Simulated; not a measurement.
# Na3BrO (Pm-3m): Br_O, q = 0, part 2 of 2

One charge state (0) of a antisite in Na3BrO (Pm-3m), run in a cell of 60 host atoms with 1 O taken out and 1 Br put in.

Plane-wave PAW DFT, PBEsol; relaxation and single points of a defect supercell.

So far: The structure; Relaxing the atoms, PBEsol.

## Step 3: Levels and charges at this geometry

Level of this step: plane-wave PAW DFT, PBEsol; single point of a neutral defect supercell on the structure relaxed with PBEsol.

The relaxed structure is kept and the sampling changed to a 2×2×2 shifted mesh. This run also reports how far each state near the gap is spread, and the spin density at the nuclei.

The sampling is now a 2×2×2 shifted mesh.

q0_M1.point/input.yaml

```yaml
crystal:
  checkpoint: "../q0_M1.relax.run"
  host: checkpoint
basis:
  ecutwfc: 420
  xc_grid: 2
hamiltonian:
  xc: pbesol
kpoints:
  mp_grid: { grid: [2, 2, 2], shift: [0.5, 0.5, 0.5] }
magnetization:
  spin_polarized: true
  initial_magnetization: 1
  spin_locking: { lock_magnetization: hard }
scf:
  occupations: { method: fermi_dirac, width: 0.01 }
  max_iter: 60
output:
  forces: true
  eigenvalues: true
  charged_corrections:
    epsilon: 3.26
    static_epsilon: 9.4
    defect_position: [0.666667, 0.416667, 0.75]
  eigenstates: { localisation: true }
  populations: true
  efg: {}
  band_densities: [{ bands: [v1, v1] }, { bands: [c1, c1] }]
  write_density: true
  write_potential: true
  volumetric_format: npy
  elf: true
checkpoint:
  read: "../q0_M1.relax.run"
  write: "../q0_M1.point.run"
  compress: false
  write_wavefunctions: false
  write_every: 100000
```

Launch:

```bash
dft run input.yaml --threads 4 --pin off --max-ram 7536MiB --backend cpu --events-out ev --progress --plain --runs-dir out
```

Numbers of over 12 decimals in the logs are rounded to 6 here.

What it wrote:

```text
[...]
crystal.checkpoint: the structure is that of <dir>, a `relax` run, at its step 5: its result, under pbesol at a charge of 0 e; 60 atoms read, 0 with a starting moment; crystal.structure_sha256 for this input is
[...]
Crystal: 60 atoms, lattice volume = 1124.429 Å³
Basis set: ecut = 420 eV, 22007 PW (Γ), exchange–correlation on 144×180×128 points (8 copies of the dense FFT grid, shifted against one another)
Bands: 301, of which v1, the nominal top of the filled ones, is band 241 counted from 1 (240 counted from 0)
Symmetry: 1 space group operations
[...]
k-points: 4 of 8 (time reversal used)
[...]
Starting moments: Σ|m| = 1 μB on 60 of 60 sites; this step starts from the density that it was given
[...]
SCF iter   8: F=-94926.698337 eV  HF=-94926.698337 eV  |F-HF|=9.31e-10  |Δ(HF+E_count)|=   2.11e-9  Δρ=2.62e-7 (↑2.42e-7 ↓2.62e-7)  dr2=2.66e-9  dr2_m=1.36e-10  M=1.000 μB ∫|m|=1.007 μB  ethr=5.42e-12  ⟨swp⟩=7.0  Hψ=11396  notcnv=0
SCF 1 converged in 8 iterations: F = -94926.698337 eV  dr2 = 2.66e-9
[...]
SCF converged after 8 iterations
Stability checked in part: among states of this total moment the steps that led to this state did not find it unstable. No probe was made; neither looks for a lower state of another moment (fixed_total_moment; see scf.lower_state_search)
Magnetization: 1.0000 μB (241.0000 up, 240.0000 down)
Absolute magnetization: 1.0086 μB (∫|ρ↑−ρ↓|, with the PAW one-centre terms)
[...]
Per-site moments (μB) at R_I (Å): [(0.00265872, 0.930633), (0.00246165, 0.930989), (0.00299342, 0.933887), [... 57 left out ...]
Free energy (F): -94926.698337 eV
[...]
Internal energy: -94926.698337 eV  (E = F + TS)
E sigma→0 (E₀):  -94926.698337 eV
Fermi energy:    6.367877 (↑ 6.720481, ↓ 4.987956) eV
[...]
--- Forces (eV/Å), atoms counted from 1 ---
  atom   1  Na    -0.00007867    -0.00745167     0.00351690
  atom   2  Na     0.00439902    -0.00499214     0.00331427
  [... 6 atoms left out ...]
  atom   9  Na    -0.00016189     0.00809821    -0.01340109
  [... 1 atom left out ...]
  atom  11  Br    -0.00581439    -0.00181907     0.00106317
  [... 6 atoms left out ...]
  atom  18  Na     0.00695298     0.00090822     0.00207693
  [... 1 atom left out ...]
  atom  20  Na     0.00054831    -0.00183943    -0.00182142
  [... 3 atoms left out ...]
  atom  24  Na     0.00657802    -0.00951884     0.01847228
  [... 1 atom left out ...]
  atom  26  Br    -0.01089681    -0.00327955    -0.00374152
  [... 3 atoms left out ...]
  atom  30  Br     0.00295550    -0.00080913    -0.00243661
  [... 16 atoms left out ...]
  atom  47  Na    -0.00915120    -0.00048207    -0.00747661
  [... 3 atoms left out ...]
  atom  51  Na     0.00571532     0.00479374    -0.00320413
  [... 3 atoms left out ...]
  atom  55  Br     0.00367335     0.00045583    -0.00181707
  [... 5 atoms left out ...]
  max |Σ_I F_I| component: 1.47e-4 eV/Å
--- PAW observables at the nuclei: V_zz in 10²¹ V/m², potentials from the cell's mean, atoms counted from 1 ---
  [... 16 lines on atoms farther from the defect left out ...]
  atom   9  Na V_zz =    -4.073942   η = 0.0208   by run symmetry: allowed
            electrostatic potential = -976.572013 V   contact ρ = 5877.574520 e/Å³   contact ρ_s (e/Å³): all electrons +0.167576, valence +0.162849
  [... 2 lines on atoms farther from the defect left out ...]
  atom  11  Br V_zz =    +0.889232   η = 0.9121   by run symmetry: allowed
[...]
atom  18  Na V_zz =    -3.344900   η = 0.0245   by run symmetry: allowed
[...]
atom  20  Na V_zz =    -3.544849   η = 0.0115   by run symmetry: allowed
[...]
atom  24  Na V_zz =    -4.074808   η = 0.0218   by run symmetry: allowed
[...]
atom  26  Br V_zz =    +0.843380   η = 0.9280   by run symmetry: allowed
[...]
atom  30  Br V_zz =    -1.863260   η = 0.7480   by run symmetry: allowed
[...]
atom  47  Na V_zz =    -3.339857   η = 0.0259   by run symmetry: allowed
[...]
atom  51  Na V_zz =    -3.542414   η = 0.0122   by run symmetry: allowed
[...]
atom  55  Br V_zz =    +0.906062   η = 0.8789   by run symmetry: allowed
[...]
--- Band table (eV; the first three rows and the last of 8) ---
[...]
[... further k-points left out ...]
--- Löwdin populations: 60 sites ---
  site symbol       q [e]    m [muB]
     0     Na      8.3498     0.0180
     1     Na      8.3489     0.0171
  [... 6 atoms left out ...]
     8     Na      8.3540     0.0175
  [... 1 atom left out ...]
    10     Br      7.5534     0.0135
  [... 6 atoms left out ...]
    17     Na      8.3597     0.0207
  [... 1 atom left out ...]
    19     Na      8.3593     0.0210
  [... 3 atoms left out ...]
    23     Na      8.3540     0.0174
  [... 1 atom left out ...]
    25     Br      7.5537     0.0135
  [... 3 atoms left out ...]
    29     Br      7.5683     0.0130
  [... 16 atoms left out ...]
    46     Na      8.3599     0.0208
  [... 3 atoms left out ...]
    50     Na      8.3593     0.0210
  [... 3 atoms left out ...]
    54     Br      7.5537     0.0135
  [... 5 atoms left out ...]
  spilling = 0.004304 (of n_electrons = 481.000000)
--- Band densities, each state counted as filled ---
  window                                       electrons  max residual (eV)  cut levels
  bands: [v1, v1]                    1.000000 + 1.000000             1.7e-4           0
  bands: [c1, c1]                    1.000000 + 1.000000             1.7e-4           0
```

The job ended after 4.1 min (4 threads of Arm Neoverse V1, shared host; peak memory 6.2 GiB).

Under PBEsol at a 2×2×2 shifted mesh the largest force component on this structure is 0.02 eV/Å.

From eigenstates.tsv, first k-point; energies on the run's zero. The participation number counts the atoms that a state is spread over, of 60; bands count from 0.

```tsv
spin	band	energy (eV)	occupation	participation	largest share on	share
down	234	3.575	1.00	10.2	O43	0.19
down	235	3.583	1.00	7.6	O60	0.31
down	236	3.589	1.00	11.8	O13	0.13
down	237	3.596	1.00	5.8	O45	0.36
down	238	3.643	1.00	12.9	O45	0.14
down	239	3.667	1.00	7.5	O45	0.27
down	240	6.510	0.00	57.7	Na4	0.02
down	241	7.063	0.00	57.7	Br42	0.02
down	242	7.473	0.00	56.2	Br40	0.02
down	243	7.729	0.00	53.3	Na22	0.03
down	244	8.105	0.00	53.5	Br42	0.03
up	235	3.573	1.00	7.6	O60	0.31
up	236	3.578	1.00	11.8	O60	0.13
up	237	3.584	1.00	5.8	O45	0.36
up	238	3.633	1.00	13.0	O45	0.14
up	239	3.658	1.00	7.6	O45	0.27
up	240	6.442	1.00	57.7	Na4	0.02
up	241	6.999	0.00	57.6	Br42	0.02
up	242	7.407	0.00	56.0	Br40	0.02
up	243	7.656	0.00	52.8	Na22	0.03
up	244	8.037	0.00	53.4	Br42	0.03
up	245	8.085	0.00	49.2	Br57	0.04
```

Valence electrons by atom (Löwdin), nearest atoms first, with the excess over far atoms of the same element, which can also hold differences between inequivalent host sites (the log counts sites from 0):

```tsv
atom	distance from the centre (Å)	electrons	excess
Br30	0.01	7.568	0.026
Na24	2.50	8.354	0.003
Na9	2.52	8.354	0.003
Na20	2.58	8.359	0.008
Na51	2.59	8.359	0.008
Na47	2.61	8.360	0.009
Na18	2.62	8.360	0.009
Br26	3.82	7.554	0.012
```

The atoms' spheres hold 0.22 of the 1 μB, none over 0.01 μB.

Contact couplings A = (2/3) μ0 ge μB gN μN ρs / (2S h), for each element's most abundant magnetic isotope:

```tsv
atom	isotope	distance from the centre (Å)	contact spin density (e/Å³)	A (MHz)
Br11	79Br	3.84	2.37	394.6
Br26	79Br	3.82	2.35	391.3
Br55	79Br	3.84	2.35	391.1
Br40	79Br	3.84	2.34	390.4
Br42	79Br	3.87	2.28	379.0
Br57	79Br	3.86	2.27	378.1
Br12	79Br	3.87	2.26	377.1
Br27	79Br	3.86	2.26	375.7
Br10	79Br	7.54	1.87	311.5
Br56	79Br	7.53	1.86	310.5
```

Spin density in the ab plane at fractional z = 0.750, through the centre, with atoms of Na and O and Br within 0.45 Å of it.

Ten even steps from '_' (-0.01 × 1e-3 e/Å³) to '@' (7.87 × 1e-3 e/Å³), each cell a mean:
```
........________________________________..________........
....______..______........__________--%%##..______........
..______________..............______==**::____________....
____________..................__________________..________
....______................______________..________________
@@==________............____....__..............______..##
==______________......______..__..................____..++
________....__________________....::::..........__________
....________________..______....::::::........____________
........________==@@%%::____................____::..__....
..........______==++::____________........__________....::
..........________________..::____________________........
..::....__________......______________......______........
::::..__....____..::::......______..::....::______......::
....____..____..::::::........____::::....__________......
____________..................____________________..______
__________..................______________..____....______
@@##::____........::::....__..____............__________--
++::__________..........__....____........::......____..++
__________..____________________..........::::....________
__________..__________________............::....__________
......__________..**@@--______................__....____..
..........______--**==..__________........______..____....
..........__________________....__________________........
```
Columns run along a (10.2 Å), rows up along b (12.8 Å). Atoms in or near the plane, at fractional coordinates: Na at (0.17, 0.16), Na at (0.50, 0.99), Na at (0.86, 0.32), Na at (0.17, 0.42), Na at (0.48, 0.23), Na at (0.84, 0.08), O at (0.01, 0.24), O at (0.33, 0.07), Br at (0.67, 0.42), Na at (0.17, 0.67), Na at (0.48, 0.52), Na at (0.84, 0.84), Na at (0.17, 0.92), Na at (0.50, 0.75) and more.

Electrostatic potential energy in the ab plane at fractional z = 0.750, through the centre, with atoms of Na and O and Br within 0.45 Å of it. With pseudopotentials it is smooth inside the atoms' cores, unlike the true potential.

Ten even steps from '_' (-66 eV) to '@' (8 eV), each cell a mean:
```
@@@@@@@@%%####@@@@@@@@@@%%--..--%%@@@@%%##@@@@@@@@@@@@@@@@
@@@@@@##..__==%%@@@@@@@@@@%%%%@@@@@@++--==##@@@@@@@@@@@@@@
@@@@@@**::--##@@@@@@@@@@@@@@@@@@@@%%++==**@@@@%%****%%@@@@
@@@@@@@@%%@@@@@@@@@@@@@@@@@@@@@@@@@@@@@@@@@@##--__..##@@@@
****@@@@@@@@@@@@@@@@@@@@@@%%****%%@@@@@@@@@@##==--**@@@@%%
::==%%@@@@@@@@@@@@@@@@@@%%--__..**@@@@@@@@@@@@%%@@@@@@%%==
**%%@@@@##++##%%@@@@@@@@%%==--++%%@@@@@@@@@@@@@@@@@@@@%%**
@@@@@@**____==%%@@@@@@@@@@@@@@@@@@@@@@@@@@@@@@@@@@%%@@@@@@
@@@@%%**--++%%@@@@####%%@@@@@@@@@@@@@@@@@@@@@@##==::++%%@@
@@@@@@@@@@@@@@@@++::==##@@@@@@@@@@@@@@@@@@@@%%==__..++%%@@
@@@@@@@@@@@@@@%%++++##@@%%**==++%%@@@@@@@@@@%%##**##%%@@@@
@@@@@@@@@@@@@@@@@@@@@@@@**____==%%@@@@@@@@@@@@@@@@@@@@@@@@
@@@@@@@@%%####@@@@@@@@@@##++++%%@@%%##==--++%%@@@@@@@@@@@@
@@@@@@##..__--%%@@@@@@@@@@@@@@@@@@++..____::##@@@@@@@@@@@@
@@@@%%**::--##@@@@@@@@@@@@@@@@@@%%==____..**%%@@%%%%%%@@@@
@@@@@@@@%%%%@@@@@@@@@@@@@@@@@@@@@@##****%%@@@@##==::==%%@@
@@%%@@@@@@@@@@@@@@@@@@@@@@@@@@%%@@@@@@@@@@@@%%++__..++@@@@
--==##@@@@@@@@@@@@@@@@@@%%++--++%%@@@@@@@@@@@@%%####@@@@**
--++%%@@%%%%%%@@@@@@@@@@**____==%%@@@@@@@@@@@@@@@@@@@@%%++
%%@@@@##--..==%%@@@@@@@@##++**%%@@@@@@@@@@@@@@@@@@@@@@@@@@
@@@@%%**....**@@@@@@@@@@@@@@@@@@@@@@@@@@@@@@@@%%####%%@@@@
@@@@@@%%##%%@@@@##====**@@@@@@@@@@@@@@@@@@@@%%==..::**@@@@
@@@@@@@@@@@@@@@@++--==%%@@@@%%##%%@@@@@@@@@@##--..==%%@@@@
@@@@@@@@@@@@@@@@%%%%@@@@@@++....**@@@@@@@@@@@@%%%%@@@@@@@@
```
Columns run along a (10.2 Å; values clipped at the 3rd and 97th percentile), rows up along b (12.8 Å). Atoms in or near the plane, at fractional coordinates: Na at (0.17, 0.16), Na at (0.50, 0.99), Na at (0.86, 0.32), Na at (0.17, 0.42), Na at (0.48, 0.23), Na at (0.84, 0.08), O at (0.01, 0.24), O at (0.33, 0.07), Br at (0.67, 0.42), Na at (0.17, 0.67), Na at (0.48, 0.52), Na at (0.84, 0.84), Na at (0.17, 0.92), Na at (0.50, 0.75) and more.

Valence density in the ab plane at fractional z = 0.750, through the centre, with atoms of Na and O and Br within 0.45 Å of it. It is the smooth field of the valence electrons, not physical close to the nuclei.

Values in units of 1e0 e/Å³, 13 rows by 16 columns, each cell a mean:
```
0.0 0.2 4.7 4.1 0.2 0.1 0.2 3.8 4.1 0.5 2.6 2.4 0.4 0.1 0.0 0.0
0.1 0.6 5.8 2.3 0.1 0.0 0.0 0.0 0.1 0.7 3.0 1.5 0.9 6.3 2.0 0.1
3.2 0.9 0.1 0.0 0.0 0.0 0.1 2.0 4.4 0.4 0.1 0.1 1.7 6.1 1.0 1.3
2.7 0.5 3.0 2.6 0.1 0.1 0.2 5.4 5.3 0.2 0.0 0.0 0.0 0.1 0.3 2.1
0.1 0.7 7.9 3.3 0.6 1.8 0.7 0.1 0.0 0.0 0.0 0.0 0.2 4.9 3.8 0.2
0.0 0.0 0.1 0.3 2.5 4.1 0.8 2.3 2.2 0.1 0.0 0.1 0.7 6.0 2.1 0.0
0.0 0.0 0.3 0.6 0.3 0.2 0.7 8.5 3.9 0.2 0.6 0.7 0.4 0.1 0.0 0.0
0.0 0.6 9.7 5.9 0.1 0.0 0.0 0.1 0.2 0.8 0.7 0.9 0.5 0.1 0.1 0.0
0.3 0.3 0.5 0.1 0.0 0.0 0.0 0.0 0.2 0.5 0.7 0.4 0.4 7.6 5.9 0.2
4.6 1.3 0.1 0.1 0.0 0.0 0.2 5.0 4.3 0.2 0.1 0.0 0.3 2.6 1.0 1.7
1.4 0.6 6.7 5.3 0.2 0.1 0.6 5.5 2.1 0.1 0.0 0.0 0.0 0.1 0.2 1.1
0.1 0.4 3.7 1.4 1.0 3.4 1.3 0.2 0.1 0.0 0.0 0.0 1.0 8.2 2.7 0.1
0.0 0.0 0.0 0.2 1.6 2.8 0.6 2.8 6.3 0.5 0.1 0.1 1.2 4.2 0.6 0.0
```
Columns run along a (10.2 Å), rows up along b (12.8 Å). Atoms in or near the plane, at fractional coordinates: Na at (0.17, 0.16), Na at (0.50, 0.99), Na at (0.86, 0.32), Na at (0.17, 0.42), Na at (0.48, 0.23), Na at (0.84, 0.08), O at (0.01, 0.24), O at (0.33, 0.07), Br at (0.67, 0.42), Na at (0.17, 0.67), Na at (0.48, 0.52), Na at (0.84, 0.84), Na at (0.17, 0.92), Na at (0.50, 0.75) and more.

From the caveats of place-levels on the PBEsol run of this state at a 2×2×2 shifted mesh, each cut to its opening words:

- charge 0 (1 μB): a band-filling correction moves a carrier to the host's band edge, which changes its energy by -0.453 eV
- charge 0 (1 μB): its alignment with the host at atomic sites is doubtful: the mean over the far sites moves by -0.0771 eV from their farther parts to their nearer, more than [...]
- charge 0 (1 μB): its moments are held at its close (magnetization.spin_locking), by a field of 0.074 eV a Bohr magneton, and its energy and levels are of the state that this [...]

## Step 4: Summary of results

```yaml
charge: 0
total_moment: 1.00 μB, locked in the input
energy_gained_in_the_first_finished_relaxation_of_this_state_as_set_up: 3.49 eV, from the randomly displaced start
largest_displacement_from_the_ideal_sites: 0.35 Å
neighbours_of_br30: Na 2.51, Na 2.51, Na 2.58, Na 2.59, Na 2.61, Na 2.62 Å
move_of_br30_off_its_site: 0.00 Å
states_at_the_filling_edge: highest filled above lowest empty
```

In words: At charge 0 the cell relaxes by 3.49 eV from its start (a figure that depends in part on that start) in its first finished relaxation; after the last one (PBEsol) atoms stand up to 0.35 Å from the ideal sites. place-levels (PBEsol) holds charge 0 at 1 μB, and puts (+1/0) at 2.04 eV (with band filling) above the valence top, with a gap of 1.94 eV. The energy fell by 3.491 eV from the randomly displaced start; against the sites as typed, Na18 ends farthest off, by 0.35 Å, once the mean shift is taken out. Under PBEsol at a 2×2×2 shifted mesh, the highest filled level lies above the lowest empty one, over k-points or spin channels, under a smearing of 0.01 eV. Under PBEsol at a 2×2×2 shifted mesh, the place-levels run that reads this state adds a band-filling term of -0.45 eV, which it does where it finds carriers beyond a band edge of the host. Under PBEsol the spin or a carrier reads as spread out; as far as it is, those hyperfine couplings shrink as the cell grows and aren't those of a centre alone. Keep in mind: PBEsol makes the gap too small and tends to spread out bound carriers.

[Logs are printed without paths, hosts, clocks, repeated set-up lines and the standing remarks that a program may print on its own settings, such as how far it seeks lower states.]

[Hosts, paths, dates, database ids (printed as entryN), source tags and the programs' standing remarks are cut or masked in the printed files.]

[A defect's name tells the site on which it was built; relaxed atoms can leave that site.]

[For some hosts the program warned that the k-mesh of the response run may be too coarse for force constants and the static dielectric constant; such warnings are not shown here.]
